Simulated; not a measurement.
# HgS (Cinnabar): a band-gap study from PBE to G0W0 at the band limit

The study climbs from cheap functionals to G0W0 on HgS (Cinnabar) and then asks what each convergence step is worth.

Program: an electronic-structure code. Level of theory: density functionals, hybrids, G0W0, plane waves, PAW. Results are calculated unless marked as measured.

**1. Set-up**

The structure is trigonal, space group P3_221 (No. 154). The conventional cell has a = 4.145 Å, b = 4.145 Å, c = 9.496 Å, α = 90.00°, β = 90.00°, γ = 120.00°. Nearest to Hg lie 2 S at 2.37 Å. S has 2 Hg at 2.37 Å nearest. Farther neighbours and most contacts between anions are not listed.

The cell and positions come from the Crystallography Open Database and are kept as given unless a step says otherwise. Spin-orbit coupling is left out unless a step names it. The default PAW set here is soft_2. Its files were made with PBE.

**2. PBE bands**

Levels along a band path, at the cheap level, show where the edges lie and whether the meshes to come will hold them.

This step: DFT, PBE, plane waves, PAW.

File input.yaml:

```yaml
crystal:
  lattice:
    - [4.145, 0.0, 0.0]
    - [-2.0725, 3.5896752987, 0.0]
    - [0.0, 0.0, 9.496]
  atoms:
    - { symbol: Hg, position: [0.7198, 0.0, 0.6666666667] }
    - { symbol: Hg, position: [0.0, 0.7198, 0.3333333333] }
    - { symbol: Hg, position: [0.2802, 0.2802, 0.0] }
    - { symbol: S, position: [0.4889, 0.0, 0.1666666667] }
    - { symbol: S, position: [0.0, 0.4889, 0.8333333333] }
    - { symbol: S, position: [0.5111, 0.5111, 0.5] }
kpoints:
  mp_grid: { grid: [6, 6, 4] }
  band_path:
    path:
      - [[0.0, 0.0, 0.0], [0.5, 0.0, 0.0], [0.33333333, 0.33333333, 0.0], [0.0, 0.0, 0.0], [0.0, 0.0, 0.5], [0.5, 0.0, 0.5], [0.33333333, 0.33333333, 0.5], [0.0, 0.0, 0.5]]
      - [[0.5, 0.0, 0.5], [0.5, 0.0, 0.0]]
      - [[0.33333333, 0.33333333, 0.5], [0.33333333, 0.33333333, 0.0]]
    npoints: 10
hamiltonian:
  xc: pbe
scf:
  occupations: { method: fermi_dirac, width: 0.02 }
  n_extra_bands: 6
output:
  eigenvalues: true
  write_density: true
  write_potential: true
  elf: true
  volumetric_format: npy
```

The run is started by

```
$ dft run input.yaml --threads 3 --pin off --max-ram 92160MiB --backend cuda --events-out ev --progress --plain --runs-dir out --devices 1 --max-vram 13GiB  # rebuilt from the run's record
```

Numbers of over 12 decimals in the logs are rounded to 6 here.

What it wrote:

```text
scf.n_extra_bands = 6 over 39 filled bands (N_el = 78.0): the run solves 45 bands
GPUs: using 1 of 1 available (devices: 1).
Engine: dft, x86_64-unknown-linux-gnu
Pseudopotentials: kind: paw
Pseudopotential: Hg, paw, valence charge 20, recommended cutoff 420 eV (normal), Hg.paw
Pseudopotential: S, paw, valence charge 6, recommended cutoff 420 eV (normal), S.paw
Functional definition: PBE
  parameter kappa = 0.804
  parameter beta = 0.066725
  exchange = pbe_x(kappa = kappa, mu = beta*pi^2/3)
  correlation = pbe_c(beta = beta)
device memory: the entry about to start is reckoned to put 2.1 GiB on a device that reports 67.5 GiB free (of which the cap on the GPU budget leaves the run 13.0 GiB)
GPU FFT provider: cuFFT
GPU libraries: cuBLAS 13.8.2, cuFFT 12.4.0, cuSOLVER 12.3.4
Crystal: 6 atoms, lattice volume = 141.293 Å³
Basis set: ecut = 420 eV, 2683 PW (Γ)
Bands: 45, of which v1, the nominal top of the filled ones, is band 39 counted from 1 (38 counted from 0)
Symmetry: 6 space group operations
Space group: P3221 (ITA 154), of the structure as read, at distance tolerance 5.2e-5 Å
k-points: 24 of 144 (time reversal used)
Non-local potential: Hg, projectors of the file, l = 0: 3, l = 1: 2, l = 2: 2, l = 3: 1
Non-local potential: S, projectors of the file, l = 0: 2, l = 1: 2, l = 2: 2
PAW form: soft (Blöchl's): semilocal exchange-correlation on the pseudo side does not see the compensation charge
PAW one-centre angular grid: Hg, 590 points (default); XC on 64 Gauss nodes
PAW one-centre angular grid: S, 110 points (default); XC on 64 Gauss nodes
Initial density: superposition of atomic densities (neutral atoms: chi_scale 0, normalization atom), corrected by the library's trained network
Initial wavefunctions: pseudopotential atomic-orbital guess
GPU buffer pool allocated for 57600 grid points (all kernels)
GPU transforms: local potential and band sums: pruned to the plane-wave sphere, on 27×27×64
Functional: x = pbe(κ = 0.804, μ = 0.219515), c = pbe(β = 0.066725)
SCF iter   1: F=—  HF=-44147.269114 eV  |F-HF|=—  |Δ(HF+E_count)|=         —  Δρ=1.49e-3  dr2=2.16e-3  ethr=1.77e-3  ⟨swp⟩=7.6  Hψ=4391  notcnv=0
preconditioner: auto → Resta (q_TF=auto, 2.471 Å⁻¹)  ε∞=6.6  [insulator: Δε(μ)=1.413 eV  Ē_g=9.672 eV  σ=0.020 eV  W_gap=1.00  n_scr=36 (ndim 8)  ℏωp=23.0 eV  f_vac=0.026  D(μ)=0.00/eV (n_scr^D=0)  ε∞_Penn≈6.6]
SCF iter   2: F=—  HF=-44147.270880 eV  |F-HF|=—  |Δ(HF+E_count)|=   1.77e-3  Δρ=7.57e-4  dr2=4.60e-4  ethr=2.76e-6  ⟨swp⟩=2.5  Hψ=2222  notcnv=0  defer=19
SCF iter   3: F=—  HF=-44147.271704 eV  |F-HF|=—  |Δ(HF+E_count)|=   8.24e-4  Δρ=1.67e-4  dr2=3.23e-5  ethr=5.89e-7  ⟨swp⟩=2.0  Hψ=1702  notcnv=0  defer=19
SCF iter   4: F=—  HF=-44147.272419 eV  |F-HF|=—  |Δ(HF+E_count)|=   7.15e-4  Δρ=4.04e-5  dr2=2.61e-6  ethr=4.14e-8  ⟨swp⟩=2.0  Hψ=1704  notcnv=0  defer=19
SCF iter   5: F=—  HF=-44147.272421 eV  |F-HF|=—  |Δ(HF+E_count)|=   1.22e-6  Δρ=1.19e-5  dr2=2.41e-7  ethr=3.35e-9  ⟨swp⟩=2.3  Hψ=1730  notcnv=0  defer=19
SCF iter   6: F=-44147.272421 eV  HF=-44147.272421 eV  |F-HF|=1.21e-8  |Δ(HF+E_count)|=   1.25e-7  Δρ=3.40e-6  dr2=1.92e-8  ethr=1.28e-10  ⟨swp⟩=7.5  Hψ=3080  notcnv=0
SCF 1 converged in 6 iterations: F = -44147.272421 eV  dr2 = 1.92e-8
[...]
device memory: the entry about to start is reckoned to put 2.4 GiB on a device that reports 63.7 GiB free (of which the cap on the GPU budget leaves the run 13.0 GiB)
NSCF: frozen V_eff on 93 k-points
SCF converged after 6 iterations
Free energy (F): -44147.272421 eV
Harris-Foulkes:  -44147.272421 eV  (|F-HF|=1.21e-8)
Internal energy: -44147.272421 eV  (E = F + TS)
E sigma→0 (E₀):  -44147.272421 eV
Fermi energy:    9.648524 eV
--- Per-component energies (eV) ---
  E_band       = -1423.340844
  E_kinetic    = 2130.964629
  E_local      = -9767.160818  (includes V_loc(G=0)·N_el)
  E_nonlocal   = 303.552009
  E_hartree    = 4147.620387
  E_xc         = -952.212988
  E_vxc        = -1048.658047  (∫ρ·V_xc dr)
  E_paw        = -31633.418500  (= ΣΔE_a)
  E_vpaw       = -1337.274508  (= ΣTr[D̂ρ^β])
  E_aug_tail   = 0.002792  (compensation charges beyond the density's cutoff)
  E_ewald      = -8376.619933
  E_smearing   = -0.000000  (= −TS)
  E_closure    = -0.000000  (closes the sum)
  Σ components = -44147.272421   (vs F -44147.272421, Δ=0.00e0)
--- Band table (eV; the first three rows and the last of 24) ---
  k-point 0: bands = [... 35 lower, 7.5240, 8.5759, 8.8955, 8.8955, 10.3435, 12.2858, 12.2858, 13.8294, ... 2 higher]
  k-point 1: bands = [... 35 lower, 7.6520, 8.7262, 8.8456, 8.9295, 10.6051, 11.9650, 12.0886, 13.7231, ... 2 higher]
  k-point 2: bands = [... 35 lower, 7.6164, 8.8232, 8.8916, 8.8916, 11.2639, 11.2639, 11.9392, 13.7466, ... 2 higher]
  k-point 23: bands = [... 35 lower, 6.8919, 6.9634, 6.9634, 8.3438, 11.6695, 12.3242, 12.3242, 13.8637, ... 2 higher]
```

It took 6.9 s on 1 × NVIDIA H100 80GB HBM3 (shared by 6 runs) with 3 threads of AMD EPYC 7R13 (Zen 3), shared host; peak memory 0.94 GiB; 5.9 s of CPU time.

In the SCF lines HF is the Harris–Foulkes energy and dr2 the Hartree energy of the density residual, in eV; the loop may stop once dr2 is under the threshold and the program's other checks hold. Hψ counts applications of the Hamiltonian.

This step gave:

| Item | Value |
| --- | --- |
| filled bands | 39 |
| gap | 1.414 eV |
| valence top at | k = (0.000, 0.000, 0.300) |
| conduction bottom at | Γ |
| least direct gap | 1.448 eV |

The gap is indirect, with the least direct gap 0.03 eV higher.

Electronic bands along the path, in eV, zero at the top of the highest nominally filled band:

```tsv
point	band 36	band 37	band 38	band 39	band 40	band 41	band 42	band 43
Γ	-1.41	-0.35	-0.03	-0.03	1.41	3.36	3.36	4.90
halfway	-1.54	-1.12	-0.55	-0.26	2.39	3.13	3.79	3.95
M	-2.04	-1.11	-0.75	-0.67	1.77	3.02	3.02	3.42
halfway	-1.81	-1.23	-0.95	-0.94	2.05	2.84	3.51	4.29
K	-2.62	-1.34	-0.82	-0.82	2.46	2.78	2.78	5.58
halfway	-1.54	-1.19	-1.07	-0.26	2.81	2.97	3.61	4.52
Γ	-1.41	-0.35	-0.03	-0.03	1.41	3.36	3.36	4.90
halfway	-1.28	-0.20	-0.08	0.00	1.68	3.04	3.16	4.79
A	-1.31	-0.11	-0.04	-0.04	2.33	2.33	3.01	4.82
halfway	-1.52	-0.91	-0.69	-0.29	2.51	2.93	3.56	4.15
L	-1.81	-1.75	-0.74	-0.69	2.04	2.70	3.16	4.06
halfway	-2.17	-1.92	-1.11	-0.52	2.47	2.74	3.69	4.02
H	-2.04	-1.97	-1.97	-0.59	2.74	3.39	3.39	4.93
halfway	-1.51	-1.00	-0.81	-0.50	2.65	2.86	3.65	4.65
A	-1.31	-0.11	-0.04	-0.04	2.33	2.33	3.01	4.82
jump to L	-1.81	-1.75	-0.74	-0.69	2.04	2.70	3.16	4.06
halfway	-1.91	-1.48	-0.84	-0.60	2.13	2.40	3.35	3.70
M	-2.04	-1.11	-0.75	-0.67	1.77	3.02	3.02	3.42
jump to H	-2.04	-1.97	-1.97	-0.59	2.74	3.39	3.39	4.93
halfway	-2.26	-1.61	-1.46	-0.56	2.64	2.81	3.26	5.20
K	-2.62	-1.34	-0.82	-0.82	2.46	2.78	2.78	5.58
```

ELF in the ac plane at fractional y = 0.000, with atoms of Hg and S within 0.2 Å of it. It is the smooth field of the valence electrons, not physical close to the nuclei.

Ten even steps from '_' (0.02) to '@' (0.87), each cell a mean:
```
----==--::....__________..::
::----::::..____________....
........____________________
__________________......____
______________....::::::....
..__________..::--======--::
::..______..::==++++**++++==
--::______..--==++**%%**++==
--..______..--==++**##**++==
::__________::--==++++++==--
____________....::------::..
________________..........__
____________________....____
..::::....________________..
--------::..____________..::
--====--::::....________..::
------::::--++++++--..__..::
::::::--++%%@@@@@@%%++..__..
....--++%%%%##**@@@@%%++____
__..--**%%++____**@@@@##..__
__..--**%%##--::##@@@@**..__
..::::==##@@@@@@@@@@##--____
----::::--++######**::__..::
--==----::::::--::..____..::
```
Columns run along a (4.1 Å), rows up along c (9.5 Å). Atoms in or near the plane, at fractional coordinates: Hg at (0.72, 0.67), S at (0.49, 0.17).

Valence density in the ac plane at fractional y = 0.000, with atoms of Hg and S within 0.2 Å of it. It is the smooth field of the valence electrons, not physical close to the nuclei.

Ten steps, logarithmic in the rise over the least value, from '_' (0 e/Å³) to '@' (16 e/Å³), each cell a mean:
```
::----::....______________..
....::....__________________
____________________________
____________________________
________________..........__
____________..::--==++==--..
..__________::--**%%%%##**--
::__________::++%%@@@@@@##++
..__________::==##@@@@%%##==
..__________..::++**##**==::
______________..::::--::::..
__________________......____
____________________________
........____________________
::::::::....______________..
::------::..______________..
::----::::::......________..
..::::::::--------::..______
__....::--========--::..____
____..::--==::::====::..____
____..::--==----====::..____
......::----====----....____
::::::::::::::::::..______..
::------::......__________..
```
Columns run along a (4.1 Å), rows up along c (9.5 Å). Atoms in or near the plane, at fractional coordinates: Hg at (0.72, 0.67), S at (0.49, 0.17).

**3. LDA**

A second semilocal functional shows how much of the gap hangs on that choice alone.

This step: DFT, LDA, plane waves, PAW.

File input.yaml:

```yaml
crystal:
  lattice:
    - [4.145, 0.0, 0.0]
    - [-2.0725, 3.5896752987, 0.0]
    - [0.0, 0.0, 9.496]
  atoms:
    - { symbol: Hg, position: [0.7198, 0.0, 0.6666666667] }
    - { symbol: Hg, position: [0.0, 0.7198, 0.3333333333] }
    - { symbol: Hg, position: [0.2802, 0.2802, 0.0] }
    - { symbol: S, position: [0.4889, 0.0, 0.1666666667] }
    - { symbol: S, position: [0.0, 0.4889, 0.8333333333] }
    - { symbol: S, position: [0.5111, 0.5111, 0.5] }
kpoints:
  mp_grid: { grid: [6, 6, 4] }
  band_path:
    path:
      - [0.0, 0.0, 0.0]
      - [0.5, 0.0, 0.0]
      - [0.33333333, 0.33333333, 0.0]
      - [0.0, 0.0, 0.5]
      - [0.5, 0.0, 0.5]
      - [0.33333333, 0.33333333, 0.5]
      - [0.0, 0.0, 0.3]
    npoints: 1
hamiltonian:
  xc: lda
scf:
  occupations: { method: fixed }
  n_extra_bands: 6
output:
  eigenvalues: true
```

What it wrote:

```text
[...]
GPUs: using 1 of 1 available (devices: 1).
[...]
GPU FFT provider: cuFFT
GPU libraries: cuBLAS 13.8.2, cuFFT 12.4.0, cuSOLVER 12.3.4
Crystal: 6 atoms, lattice volume = 141.293 Å³
Basis set: ecut = 420 eV, 2683 PW (Γ)
Bands: 45, of which v1, the nominal top of the filled ones, is band 39 counted from 1 (38 counted from 0)
Symmetry: 6 space group operations
[...]
--- Band table (eV; the first three rows and the last of 24) ---
  k-point 0: bands = [... 35 lower, 7.1982, 8.3033, 8.6171, 8.6171, 9.9372, 11.8099, 11.8099, 13.3823, ... 2 higher]
  k-point 1: bands = [... 35 lower, 7.3315, 8.4482, 8.5681, 8.6510, 10.1897, 11.5270, 11.5783, 13.3023, ... 2 higher]
  k-point 2: bands = [... 35 lower, 7.3172, 8.5463, 8.6131, 8.6131, 10.8381, 10.8381, 11.4212, 13.3296, ... 2 higher]
  k-point 23: bands = [... 35 lower, 6.5730, 6.6291, 6.6291, 8.0115, 11.2546, 11.9135, 11.9135, 13.3850, ... 2 higher]
[key lines of the parts left out:]
SCF converged after 7 iterations
Free energy (F): -43176.815036 eV
Fermi energy:    8.651005 eV
```

Run time: 4.2 s. Hardware: 1 × NVIDIA H100 80GB HBM3 (shared by 6 runs) with 3 threads; peak memory 0.92 GiB; 4 s of CPU time.

This step gave:

* gap: 1.286 eV
* valence top at: k = (0.000, 0.000, 0.300)
* conduction bottom at: Γ
* least direct gap: 1.320 eV

The gap stands −0.13 eV against PBE.

**4. PBEsol**

This step: DFT, PBEsol, plane waves, PAW.

input.yaml: that of step 3 with these lines changed.

```diff
@@ -25,3 +25,3 @@
 hamiltonian:
-  xc: lda
+  xc: pbesol
 scf:
```

What it wrote:

```text
[...]
GPUs: using 1 of 1 available (devices: 1).
[...]
GPU FFT provider: cuFFT
GPU libraries: cuBLAS 13.8.2, cuFFT 12.4.0, cuSOLVER 12.3.4
Crystal: 6 atoms, lattice volume = 141.293 Å³
Basis set: ecut = 420 eV, 2683 PW (Γ)
Bands: 45, of which v1, the nominal top of the filled ones, is band 39 counted from 1 (38 counted from 0)
Symmetry: 6 space group operations
[...]
--- Band table (eV; the first three rows and the last of 24) ---
  k-point 0: bands = [... 35 lower, 7.3714, 8.4664, 8.7853, 8.7853, 10.1672, 12.0533, 12.0533, 13.6358, ... 2 higher]
  k-point 1: bands = [... 35 lower, 7.5202, 8.6161, 8.7359, 8.8196, 10.4256, 11.7724, 11.8215, 13.5547, ... 2 higher]
  k-point 2: bands = [... 35 lower, 7.4916, 8.7139, 8.7820, 8.7820, 11.0811, 11.0811, 11.6648, 13.5808, ... 2 higher]
  k-point 23: bands = [... 35 lower, 6.7486, 6.8094, 6.8094, 8.2049, 11.4884, 12.1582, 12.1582, 13.6298, ... 2 higher]
[key lines of the parts left out:]
SCF converged after 7 iterations
Free energy (F): -43659.777551 eV
Fermi energy:    8.819573 eV
```

Wall time 4.7 s (1 × NVIDIA H100 80GB HBM3 (shared by 6 runs) with 3 threads); peak memory 0.94 GiB; 4.9 s of CPU time.

Numbers from this step:

| Item | Value |
| --- | --- |
| gap | 1.347 eV |
| valence top at | k = (0.000, 0.000, 0.300) |
| conduction bottom at | Γ |
| least direct gap | 1.382 eV |

The gap stands −0.07 eV against PBE.

**5. PBE+SOC**

Spin-orbit coupling can split or shift the edges; a non-collinear run measures by how much.

This step: DFT, PBE with spin-orbit coupling, plane waves, PAW.

input.yaml: that of step 4 with these lines changed.

```diff
@@ -25,6 +25,9 @@
 hamiltonian:
-  xc: pbesol
+  xc: pbe
 scf:
   occupations: { method: fixed }
-  n_extra_bands: 6
+  n_extra_bands: 12
+magnetization:
+  noncollinear: true
+  spin_orbit: true
 output:
```

What it wrote:

```text
[...]
GPUs: using 1 of 1 available (devices: 1).
[...]
non-collinear run that drives no moment, with spin-orbit: no starting moment large enough to seed its density (crystal.atoms[].spin), no starting occupations that ask for one, no magnetisation constraint and no magnetic field, so the semilocal B_xc is pinned to zero
[...]
GPU FFT provider: cuFFT
[...]
k-point 0: bands = [... 74 lower, 8.9065, 8.9065, 8.9158, 8.9158, 10.3630, 10.3630, 12.2164, 12.2164, ... 8 higher]
  k-point 1: bands = [... 74 lower, 8.8501, 8.8652, 8.9454, 8.9583, 10.5950, 10.6438, 11.9253, 11.9294, ... 8 higher]
  k-point 2: bands = [... 74 lower, 8.9117, 8.9117, 8.9251, 8.9251, 11.2367, 11.2367, 11.2951, 11.2951, ... 8 higher]
  k-point 23: bands = [... 74 lower, 6.9949, 6.9949, 8.3530, 8.3530, 11.6559, 11.6559, 12.2842, 12.2916, ... 8 higher]
[key lines of the parts left out:]
SCF converged after 8 iterations
Magnetization: |M| = 0.0000 μB,  M = (+0.0000, +0.0000, +0.0000) μB
Free energy (F): -44269.200620 eV
Fermi energy:    8.958305 eV
```

It took 11 s on 1 × NVIDIA H100 80GB HBM3 (shared by 6 runs) with 3 threads; peak memory 0.98 GiB.

This step gave:

| Item | Value |
| --- | --- |
| gap | 1.404 eV |
| valence top at | k = (0.000, 0.000, 0.300) |
| conduction bottom at | Γ |
| least direct gap | 1.447 eV |

The gap stands −0.01 eV against PBE.

**6. HSE06**

The screened hybrid is the usual rung above semilocal functionals: a quarter of exact exchange, cut off beyond a few ångström.

This step: DFT, HSE06, plane waves, PAW.

input.yaml: that of step 5 with these lines changed.

```diff
@@ -13,3 +13,3 @@
 kpoints:
-  mp_grid: { grid: [6, 6, 4] }
+  mp_grid: { grid: [6, 6, 2] }
   band_path:
@@ -25,9 +25,6 @@
 hamiltonian:
-  xc: pbe
+  xc: hse06
 scf:
   occupations: { method: fixed }
-  n_extra_bands: 12
-magnetization:
-  noncollinear: true
-  spin_orbit: true
+  n_extra_bands: 6
 output:
```

What it wrote:

```text
[...]
GPUs: using 1 of 1 available (devices: 1).
[...]
davidson cushion auto → on  (no smearing: the cushion is to keep the highest requested band from converging to the state above it; pin scf.eigensolver.cushion to override)
[...]
GPU FFT provider: cuFFT
GPU libraries: cuBLAS 13.8.2, cuFFT 12.4.0, cuSOLVER 12.3.4
Crystal: 6 atoms, lattice volume = 141.293 Å³
Basis set: ecut = 420 eV, 2683 PW (Γ)
[...]
Fermi energy:    8.254467 eV
[...]
--- Band table (eV; the first three rows and the last of 14) ---
  k-point 0: bands = [... 35 lower, 7.0770, 7.8744, 8.2545, 8.2545, 10.5599, 12.6222, 12.6222, 14.4373, ... 2 higher]
  k-point 1: bands = [... 35 lower, 6.9584, 8.1907, 8.2468, 8.2468, 11.6284, 11.6284, 12.1892, 14.4140, ... 2 higher]
  k-point 2: bands = [... 35 lower, 7.1725, 7.4406, 7.8550, 8.1506, 11.1828, 12.9636, 13.2084, 13.6444, ... 2 higher]
  k-point 13: bands = [... 35 lower, 6.1462, 6.1632, 6.1632, 7.7272, 12.0437, 12.8253, 12.8253, 14.2491, ... 2 higher]
[key lines of the parts left out:]
Free energy (F): -44158.940278 eV
```

Elapsed: 33 s, on 1 × NVIDIA H100 80GB HBM3 (shared by 6 runs) with 3 threads; peak memory 1.5 GiB; 47 s of CPU time.

Numbers from this step:

```
gap                  : 2.275 eV
valence top at       : k = (0.000, 0.000, 0.300)
conduction bottom at : Γ
least direct gap     : 2.305 eV
```

The gap stands +0.86 eV against PBE.

(Part 1 of 3 ends here.)

[Paths, hosts, dates, memory and timing lines, banners, echoed tables and standing remarks are left out of the program output.]

[Logs are printed without paths, hosts, clocks, repeated set-up lines and the standing remarks that a program may print on its own settings, such as how far it seeks lower states.]

[Runs of the session that timed out or met a known fault of the program may be left out.]

[Cells called generated may have been cut or substituted from an entry of the Crystallography Open Database or the Materials Project.]

[Hosts, paths, dates, database ids (printed as entryN), source tags and the programs' standing remarks are cut or masked in the printed files.]
